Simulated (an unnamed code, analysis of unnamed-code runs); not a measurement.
## Vibrations at H_i in YPO4 (I4_1/amd)

Aim: the vibrational modes that H_i brings to YPO4 (I4_1/amd) at charge +1. Model: a cell of 48 host atoms with 1 H put in, relaxed beforehand.

Program: the unnamed code. Level of theory: plane-wave PAW DFT, LDA; finite-displacement force constants among the atoms nearest to a defect, the others at rest. Results are calculated unless marked as measured.

## (1) Starting point

The cell holds 49 atoms: 8 Y, 8 P, 32 O and 1 H. Its edges and angles: a = 9.052 Å, b = 9.052 Å, c = 9.634 Å, α = 57.9°, β = 57.9°, γ = 64.3°. It derives from YPO4 (space group I4_1/amd). Nearest the centre at fractional (0.839, 0.286, 0.911): H49 at 0.80 Å, O28 at 1.55 Å, O35 at 1.65 Å, O17 at 1.95 Å, O40 at 1.95 Å, Y8 at 2.33 Å, Y1 at 2.38 Å, P15 at 2.78 Å. The cell carries charge +1.

The cell's shortest repeat is 9.1 Å.

## (2) Vibrational modes, charge +1

Forces under small displacements give the force constants. A mode that lives on the defect needs only the atoms around it, at up to six displacements each.

The 8 atoms nearest to the defect's starting centre are displaced in turn, the others stay at rest.

The choice cuts a shell of neighbours at 2.83 Å, so modes on the outermost atoms depend on the cut, which can also split degenerate modes.

Input file phon.qp1/input.yaml:

```yaml
crystal:
  lattice:
    - [0.0, 6.81200322, 5.96132021]
    - [6.81200322, 0.0, 5.96132021]
    - [6.81200322, 6.81200322, 0.0]
  atoms:
    - { symbol: "Y", position: [0.0083235425, -0.01137791811, -0.00407787193] }
    - { symbol: "Y", position: [0.25102989231, 0.24793486233, 0.24860145746] }
    - { symbol: "Y", position: [0.49898568885, 0.49865492572, 0.50131876937] }
    - { symbol: "Y", position: [0.7508945825, 0.75444562409, 0.74452454134] }
    - { symbol: "Y", position: [0.12872531384, 0.62584675208, 0.8696096753] }
    - { symbol: "Y", position: [0.37778091719, 0.87359061834, 0.12416620236] }
    - { symbol: "Y", position: [0.6190058415, 0.12129217008, 0.38011179036] }
    - { symbol: "Y", position: [0.87853307746, 0.37234099044, 0.62032078179] }
    - { symbol: P, position: [0.12596958566, 0.62341378101, 0.37443652073] }
    - { symbol: P, position: [0.37672661316, 0.87167672082, 0.62218991823] }
    - { symbol: P, position: [0.62710154543, 0.12435640687, 0.87423618975] }
    - { symbol: P, position: [0.86861542242, 0.39262584235, 0.12172956345] }
    - { symbol: P, position: [0.00206306788, 0.0001396462, 0.49462190685] }
    - { symbol: P, position: [0.2488032728, 0.24795824707, 0.75127030484] }
    - { symbol: P, position: [0.49973934253, 0.49727708839, 0.00514841618] }
    - { symbol: P, position: [0.75207719428, 0.7487253416, 0.25002570613] }
    - { symbol: O, position: [0.0841085689, 0.2515048627, 0.73978308851] }
    - { symbol: O, position: [0.34317819368, 0.5007139928, 0.98239656976] }
    - { symbol: O, position: [0.58698448654, 0.7532412063, 0.23883220828] }
    - { symbol: O, position: [0.83779755541, 0.00656703342, 0.47969260797] }
    - { symbol: O, position: [0.21114861292, 0.87620174437, 0.79363099692] }
    - { symbol: O, position: [0.46176778549, 0.12829726634, 0.04608422698] }
    - { symbol: O, position: [0.71016360642, 0.37423428585, 0.29822006947] }
    - { symbol: O, position: [0.95933124728, 0.62734366442, 0.54612011916] }
    - { symbol: O, position: [0.13040810358, 0.45870311416, 0.36210807875] }
    - { symbol: O, position: [0.38019949574, 0.7067459123, 0.61241926448] }
    - { symbol: O, position: [0.63101406476, 0.96041117434, 0.86137569189] }
    - { symbol: O, position: [0.85905328075, 0.24605584041, 0.07826751801] }
    - { symbol: O, position: [0.00517029355, 0.83463536532, 0.66650519037] }
    - { symbol: O, position: [0.25077481552, 0.08318766135, 0.92444632897] }
    - { symbol: O, position: [0.49660855663, 0.33580365238, 0.18134012119] }
    - { symbol: O, position: [0.75446677685, 0.58337686874, 0.42231804713] }
    - { symbol: O, position: [0.17391980427, 0.99010369253, 0.32974049398] }
    - { symbol: O, position: [0.42158876195, 0.2360331886, 0.58685410891] }
    - { symbol: O, position: [0.68832430157, 0.46697503916, 0.85685778814] }
    - { symbol: O, position: [0.9255126126, 0.73372058396, 0.08623165966] }
    - { symbol: O, position: [0.04647569506, 0.35655099354, 0.12464188719] }
    - { symbol: O, position: [0.29752646858, 0.61280188888, 0.3792202472] }
    - { symbol: O, position: [0.54796314313, 0.85937108206, 0.6284041317] }
    - { symbol: O, position: [0.7992437274, 0.1124210431, 0.87950193296] }
    - { symbol: O, position: [0.11631741353, 0.79541858883, 0.20857694905] }
    - { symbol: O, position: [0.36620087259, 0.04363462409, 0.45759308922] }
    - { symbol: O, position: [0.61655789209, 0.2973412057, 0.70927208288] }
    - { symbol: O, position: [0.85631215164, 0.56592708405, 0.96239392108] }
    - { symbol: O, position: [0.23729368996, 0.42037138266, 0.75505575912] }
    - { symbol: O, position: [0.48981557812, 0.67305234419, -0.00021165453] }
    - { symbol: O, position: [0.74464456387, 0.92139219887, 0.25167689227] }
    - { symbol: O, position: [0.99105943971, 0.17133283992, 0.50017438353] }
    - { symbol: H, position: [0.79935939376, 0.32123398398, 0.98649840511] }
  host:
    repeats: [1, 1, 1]
    atoms:
      - { symbol: "Y", position: [0.0, 0.0, 0.0] }
      - { symbol: "Y", position: [0.25, 0.25, 0.25] }
      # ... 46 more atoms of the perfect host
total_charge: 1
basis:
  ecutwfc: 420
  xc_grid: 2
hamiltonian:
  xc: lda
kpoints:
  mp_grid: { grid: [1, 1, 1] }
scf:
  occupations: { method: fermi_dirac, width: 0.01 }
  max_iter: 80
output: {}
checkpoint:
  read: "../qp1.relax_smeared.run"
  write: "../phon.qp1.run"
  compress: false
  write_wavefunctions: false
  write_every: 100000
phonons:
  supercell: [1, 1, 1]
  displaced_sites: [0, 7, 14, 16, 27, 34, 39, 48]
```

Started as:

```bash
dft run input.yaml --threads 4 --pin off --max-ram 7536MiB --backend cpu --events-out ev --progress --plain --runs-dir out
```

Numbers of over 12 decimals in the logs are rounded to 6 here.

The program printed:

```text
[... repeated set-up lines and file paths are left out, and long positions are rounded to six places ...]
Engine: dft, aarch64-unknown-linux-gnu
Pseudopotentials: kind: paw
Pseudopotential: Y, paw, valence charge 11, recommended cutoff 420 eV (normal), Y.paw
Pseudopotential: P, paw, valence charge 5, recommended cutoff 420 eV (normal), P.paw
Pseudopotential: O, paw, valence charge 6, recommended cutoff 420 eV (normal), O.paw
Pseudopotential: H, paw, valence charge 1, recommended cutoff 420 eV (normal), H.paw
Functional definition: SPW92
  exchange = slater_x
  correlation = pw_c
Crystal: 49 atoms, lattice volume = 553.251 Å³
Basis set: ecut = 420 eV, 10759 PW (Γ), exchange–correlation on 128×128×144 points (8 copies of the dense FFT grid, shifted against one another)
Bands: 209, of which v1, the nominal top of the filled ones, is band 160 counted from 1 (159 counted from 0)
Symmetry: 1 space group operations
k-points: 1
Non-local potential: Y, projectors of the file, l = 0: 3, l = 1: 2, l = 2: 2, l = 3: 1
Non-local potential: P, projectors of the file, l = 0: 2, l = 1: 2, l = 2: 2
Non-local potential: O, projectors of the file, l = 0: 2, l = 1: 2, l = 2: 1
Non-local potential: H, projectors of the file, l = 0: 2, l = 1: 1
PAW form: soft (Blöchl's): semilocal exchange-correlation on the pseudo side does not see the compensation charge
PAW frozen core: Y, regenerated for the run's functional, and the local potential with it (the file was generated under x = pbe(κ = 0.804, μ = 0.219515), c = pbe(β = 0.066725))
PAW frozen core: P, regenerated for the run's functional, and the local potential with it (the file was generated under x = pbe(κ = 0.804, μ = 0.219515), c = pbe(β = 0.066725))
PAW frozen core: O, regenerated for the run's functional, and the local potential with it (the file was generated under x = pbe(κ = 0.804, μ = 0.219515), c = pbe(β = 0.066725))
PAW one-centre angular grid: Y, 590 points (default); XC on 64 Gauss nodes
PAW one-centre angular grid: P, 110 points (default); XC on 64 Gauss nodes
PAW one-centre angular grid: O, 110 points (default); XC on 64 Gauss nodes
PAW one-centre angular grid: H, 110 points (default); XC on 64 Gauss nodes
Initial density: read from a saved state, or passed on in memory by an earlier SCF of this step, an earlier step, the calling program or the single point that the run made first
Initial wavefunctions: those read from a saved state, or passed on in memory by an earlier step or the calling program
Functional: x = slater, c = lda
iter 1 solved again at ethr=1.38e-11 eV; its pass at ethr=3.10e-3 eV (dr2=4.41e-8 eV) is discarded
SCF iter   1: F=—  HF=-53635.940184 eV  |F-HF|=—  |Δ(HF+E_count)|=         —  Δρ=3.16e-6  dr2=4.40e-8  ethr=1.38e-11  ⟨swp⟩=3.0  Hψ=592  notcnv=0
preconditioner: auto → Resta (q_TF=auto, 2.490 Å⁻¹)  ε∞=3.7  [insulator: Δε(μ)=6.050 eV  Ē_g=16.896 eV  σ=0.010 eV  W_gap=1.00  n_scr=152 (ndim 8)  ℏωp=27.5 eV  f_vac=0.026  D(μ)=0.00/eV (n_scr^D=0)  ε∞_Penn≈3.7]
SCF iter   2: F=—  HF=-53635.940184 eV  |F-HF|=—  |Δ(HF+E_count)|=   5.65e-9  Δρ=1.63e-6  dr2=1.49e-8  ethr=1.38e-11  ⟨swp⟩=2.0  Hψ=286  notcnv=0
SCF iter   3: F=—  HF=-53635.940184 eV  |F-HF|=—  |Δ(HF+E_count)|=   1.19e-9  Δρ=9.99e-7  dr2=4.93e-9  ethr=4.65e-12  ⟨swp⟩=2.0  Hψ=303  notcnv=0
SCF iter   4: F=—  HF=-53635.940184 eV  |F-HF|=—  |Δ(HF+E_count)|=  9.97e-10  Δρ=1.57e-7  dr2=1.49e-10  ethr=1.54e-12  ⟨swp⟩=2.0  Hψ=326  notcnv=0
SCF iter   5: F=-53635.940184 eV  HF=-53635.940184 eV  |F-HF|=2.91e-11  |Δ(HF+E_count)|=  7.28e-12  Δρ=7.03e-8  dr2=2.07e-11  ethr=1.00e-12  ⟨swp⟩=5.0  Hψ=635  notcnv=0
SCF 1 converged in 5 iterations: F = -53635.940184 eV  dr2 = 2.07e-11
[...]
SCF 2 converged in 9 iterations: F = -53635.940139 eV  dr2 = 1.48e-12
[...]
SCF 3 converged in 4 iterations: F = -53635.940134 eV  dr2 = 1.38e-12
[...]
SCF 8 converged in 8 iterations: F = -53635.940165 eV  dr2 = 3.72e-12
[...]
SCF 9 converged in 4 iterations: F = -53635.940164 eV  dr2 = 1.32e-12
[...]
SCF 10 converged in 9 iterations: F = -53635.940072 eV  dr2 = 1.27e-12
[...]
SCF 11 converged in 4 iterations: F = -53635.940074 eV  dr2 = 2.52e-12
[...]
SCF 12 converged in 9 iterations: F = -53635.940117 eV  dr2 = 7.79e-13
[...]
SCF 13 converged in 4 iterations: F = -53635.940116 eV  dr2 = 2.29e-12
[...]
SCF 14 converged in 9 iterations: F = -53635.940014 eV  dr2 = 3.44e-12
[...]
SCF 45 converged in 4 iterations: F = -53635.940138 eV  dr2 = 1.14e-12
[...]
SCF 46 converged in 9 iterations: F = -53635.940136 eV  dr2 = 8.15e-13
[...]
SCF 47 converged in 4 iterations: F = -53635.940134 eV  dr2 = 9.62e-13
[...]
SCF 48 converged in 9 iterations: F = -53635.940120 eV  dr2 = 1.56e-12
[...]
SCF 49 converged in 4 iterations: F = -53635.940123 eV  dr2 = 1.86e-12
SCF converged after 5 iterations
Free energy (F): -53635.940184 eV
Harris-Foulkes:  -53635.940184 eV  (|F-HF|=2.91e-11)
Internal energy: -53635.940184 eV  (E = F + TS)
E sigma→0 (E₀):  -53635.940184 eV
Fermi energy:    9.854110 eV
--- Per-component energies (eV) ---
  E_band       = -1132.366142
  E_kinetic    = 8756.757298
  E_local      = -16666.098205  (includes V_loc(G=0)·N_el)
  E_nonlocal   = 2283.960763
  E_hartree    = 5664.423106
  E_xc         = -4226.329763
  E_vxc        = -5115.820967  (∫ρ·V_xc dr)
  E_paw        = -30843.272319  (= ΣΔE_a)
  E_vpaw       = -1720.092324  (= ΣTr[D̂ρ^β])
  E_aug_tail   = 0.081272  (compensation charges beyond the density's cutoff)
  E_ewald      = -18612.139321
  E_core_change = 6.676986  (= ΣΔE_core)
  E_smearing   = -0.000000  (= −TS)
  E_closure    = 0.000000  (closes the sum)
  E_deformation_potential = 16.977077  (in the stress; not in F)
  Σ components = -53635.940184   (vs F -53635.940184, Δ=0.00e0)
--- Forces (eV/Å), atoms counted from 1 ---
  atom   1  Y      0.00099155    -0.00016209     0.00031438
  atom   2  Y      0.00009365     0.00010697     0.00008404
  [... 5 atoms left out ...]
  atom   8  Y      0.00049948     0.00041763    -0.00061499
  [... 3 atoms left out ...]
  atom  12  P      0.00015849     0.00027081    -0.00026038
  [... 2 atoms left out ...]
  atom  15  P     -0.00048211     0.00084338    -0.00100590
  [... 1 atom left out ...]
  atom  17  O      0.00007890    -0.00017171     0.00014216
  [... 10 atoms left out ...]
  atom  28  O     -0.00197726     0.00408049    -0.00016298
  [... 2 atoms left out ...]
  atom  31  O      0.00002207    -0.00057576    -0.00006345
  [... 3 atoms left out ...]
  atom  35  O      0.00033855    -0.00069410    -0.00006507
  [... 4 atoms left out ...]
  atom  40  O     -0.00017213     0.00011982     0.00007079
  [... 8 atoms left out ...]
  atom  49  H      0.00015470    -0.00277739    -0.00072022
  max |Σ_I F_I| component: 1.10e-6 eV/Å
--- Band table (eV) ---
  k-point 0: bands = ["-32.5955", "-32.5069", "-32.4877", "-32.4410", [... 201 left out ...] "16.5965", "16.6732", "16.7259", "16.7486"]
--- Phonons: 48 displaced members + reference (amplitude 0.0025 Å, Σ member SCF iterations 311) ---
  symmetry images taken by strict's conditions (phonons.symmetry_images: auto; settled by no image being taken that strict refuses)
  force constants formed among 8 of 49 sites (Y 0, Y 7, P 14, O 16, O 27, O 34, O 39, H 48); the other 41 at rest. The modes move the named sites alone.
  the frequencies, the zero-point energy and the sums are of the block with the acoustic sum rule laid on its rows. Row sums over every site: 3.9e-4 eV/Å² at the most
  transpose residual: 2.5e-4 eV/Å²
  largest component of a force at the reference: 4.1e-3 eV/Å on a named site, 9.3e-4 eV/Å on a site at rest
  frequencies among the named sites at Γ of the cell (cm⁻¹): 190.20 199.32 206.61 220.01 248.62 250.64 303.28 312.86 327.36 370.38 374.28 405.05 437.80 442.08 494.87 687.21 717.49 788.49 862.00 893.28 923.27 979.62 1288.01 2572.48
  unstable modes among the named sites: 0
  frequencies as built, with no sum rule (cm⁻¹): 190.20 199.32 206.61 220.01 248.62 250.63 303.28 312.86 327.36 370.39 374.28 405.05 437.80 442.08 494.87 687.21 717.49 788.49 862.00 893.28 923.27 979.62 1288.01 2572.48
  zero-point energy: 0.898587 eV/cell   skipped modes (ω ≤ 0): 0
  not written: the harmonic force-constant file, the file of eigenvectors (these modes' are written with the force constants), the density of states and the dispersion, which are of every site
```

The job ended after 2.2 min (4 threads of Arm Neoverse V1, shared host; peak memory 0.71 GiB; 8 min of CPU time).

Frequencies (cm⁻¹): 190, 199, 207, 220, 249, 251, 303, 313, 327, 370, 374, 405, 438, 442, 495, 687, 717, 788, 862, 893, 923, 980, 1288, 2572.

The highest modes, neighbours within 0.3 cm⁻¹ together, with the atoms that hold the largest share of the mass-weighted motion:

```csv
mode (cm⁻¹),modes,mostly on,share
2572,1,H49,0.93
1288,1,H49,0.94
980,1,O35,0.41
923,1,H49,0.52
893,1,2 O atoms,0.97
862,1,2 O atoms,0.99
788,1,P15,0.95
717,1,P15,0.91
687,1,O28,0.95
495,1,P15,0.60
442,1,3 O atoms,0.97
438,1,4 O atoms,1.00
```

Displacements in the mode at 2572 cm⁻¹, the longest set to 1:

```csv
atom,x,y,z
H49,0.18,0.98,-0.05
O28,-0.01,-0.06,0.01
```

The same force constants with one atom's mass changed (harmonic; one of equivalent atoms and modes; a selection: the three modes with most weight on each atom were tried, and rows pass where the shift fits the atom's share). 0.113 u is the muon, whose zero-point motion makes the harmonic value poor.

```csv
atom,mass (u),new mass (u),mode (cm⁻¹),with the new mass (cm⁻¹),old over new
H49,1.008,0.113,2572,7447,0.345
H49,1.008,0.113,1288,3749,0.344
H49,1.008,2.014,2572,1881,1.368
H49,1.008,2.014,1288,948,1.359
H49,1.008,3.016,2572,1588,1.620
H49,1.008,3.016,1288,816,1.578
O35,15.999,17.999,980,962,1.018
O28,15.999,17.999,687,650,1.058
O35,15.999,17.999,405,388,1.043
O28,15.999,17.999,374,360,1.040
O28,15.999,17.999,370,352,1.053
O35,15.999,17.999,303,290,1.045
```

## (3) What came out

| Property | Result |
| --- | --- |
| atoms displaced | 8 |
| highest modes | 2572, 1288, 980, 923 cm⁻¹ |
| highest mode lies on | H49, share 0.93 |

What this shows: The highest mode among the displaced atoms lies at 2572 cm⁻¹, with a share of 0.93 on H49. More than 3 % above the host's highest zone-centre mode (1186 cm⁻¹, from a linear-response run of the host's unit cell, which may be at another functional or a lower cutoff, so it is good to some per cent) lie 2572 cm⁻¹ (H49), 1288 cm⁻¹ (H49). A mode above the host's spectrum can't spread into the crystal, and holding atoms can only lower the highest mode, so that one is local unless the host has higher modes off the zone centre. In the relaxed cell the nearest neighbours of H49 are O28 at 1.04 Å, O35 at 1.66 Å and P12 at 2.15 Å. Deuterium moves the 2572 cm⁻¹ mode to 1881 cm⁻¹, a ratio of 1.368 against √2 = 1.414 for a hydrogen on a fixed wall. These values are harmonic: anharmonicity lowers a free stretch of hydrogen by some per cent, and for hydrogen in a short hydrogen bond or a bridge it is much larger. Limits: harmonic modes at zero temperature, the far atoms held, one cell of 49 atoms sampled at the zone centre, and LDA's own bond lengths, which move frequencies by a few per cent.

[Logs are printed without paths, hosts, clocks, repeated set-up lines and the standing remarks that a program may print on its own settings, such as how far it seeks lower states.]

[Hosts, paths, dates, database ids (printed as entryN), source tags and the programs' standing remarks are cut or masked in the printed files.]

[For some hosts the program warned that the k-mesh of the response run may be too coarse for force constants and the static dielectric constant; such warnings are not shown here.]
